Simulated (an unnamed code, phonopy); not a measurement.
# Germanium: energy less the reference against volume, fitted and tested on a withheld row

System: Germanium, 2 Ge in the cell, space group Fd-3m. From the study “Ge (Germanium, Fd-3m): a volume series of phonon spectra”.

Method: DFT LDA, scalar-relativistic, plane waves, PAW; PAW set soft_1 (unnamed code). Settings shared by all rows: cutoff 420 eV. This functional closes the gap of a crystal that is a semiconductor, so the runs use smearing; on a Γ-centred mesh partly filled states at the band edge can then soften the optical modes and make the results hang on the k-mesh, which was not tested here. The gap is near zero in part of this series and the runs use smearing, so partly filled states at the band edge can make or hide a soft mode on these k-meshes; denser meshes were not tried.

Computed values, one withheld:

| volume (Å³/atom) | energy less the reference (meV/atom) |
| --- | --- |
| 21.539 | 4.75 |
| 21.872 | ? |
| 22.205 | 0.00 |
| 22.538 | 1.08 |
| 22.871 | 4.20 |
| 23.315 | 11.26 |

Choose a law, fit it, and give the withheld energy less the reference (volume = 21.872 Å³/atom).

**Law.** Energy against volume follows the Birch–Murnaghan form, which is a polynomial in the Eulerian strain: second order (which fixes B′ at 4), a parabola in t = (V/22.538)^(−2/3) − 1. In symbols, E = c0 + c1 t + c2 t², with energy less the reference in meV/atom.

**Fit.** Least squares on 5 rows gives c0 = 1.0728, c1 = -213.702 and c2 = 10862.9.

| volume (Å³/atom) | t | computed | fit | computed − fit |
| --- | --- | --- | --- | --- |
| 21.539 | 0.030686 | 4.75 | 4.744 | 0.006 |
| 22.205 | 0.0099729 | 0.00 | 0.022 | -0.022 |
| 22.538 | 0 | 1.08 | 1.073 | 0.007 |
| 22.871 | -0.0097303 | 4.20 | 4.181 | 0.019 |
| 23.315 | -0.022343 | 11.26 | 11.270 | -0.010 |

The slope vanishes at t = 0.009836, so the minimum lies at V = 22.538 × (1 + t)^(−3/2) = 22.21 Å³/atom. There B = V d²E/dV² = (4/9)(1 + t)² (d²E/dt²) / V = 71 GPa.

**Prediction.** At volume = 21.872 Å³/atom, t = 0.020198, so the law predicts 1.188 meV/atom. The computed value is 1.16 meV/atom, 0.028 below the prediction. The row lies between fitted rows, so this is an interpolation. The miss is 1.9 times the rms residual of the fit, 0.014.

Wall times in the study that this comes from, which may hold more runs than are used here (unnamed code, LDA, Ge, 2 atoms, cutoff 420 eV), all on 8 threads of Arm Neoverse V2, shared host:

| run | k-mesh | q-mesh | runs | wall time |
| --- | --- | --- | --- | --- |
| SCF | 6×6×6 | – | 1 | 0.75 s |
| cell relaxation | 14×14×14 | – | 1 | 2.4 s |
| cell relaxation | 16×16×16 | – | 1 | 1.7 s |
| DFPT phonons | 16×16×16 | 4×4×4 | 6 | 3 to 3.1 min each |
| SCF | 16×16×16 | – | 5 | 0.82 to 1.3 s each |

[Hosts, paths, dates, database ids (printed as entryN), source tags and the programs' standing remarks are cut or masked in the printed files.]

[A step with changed settings may run another functional than the one named; its input shows which.]
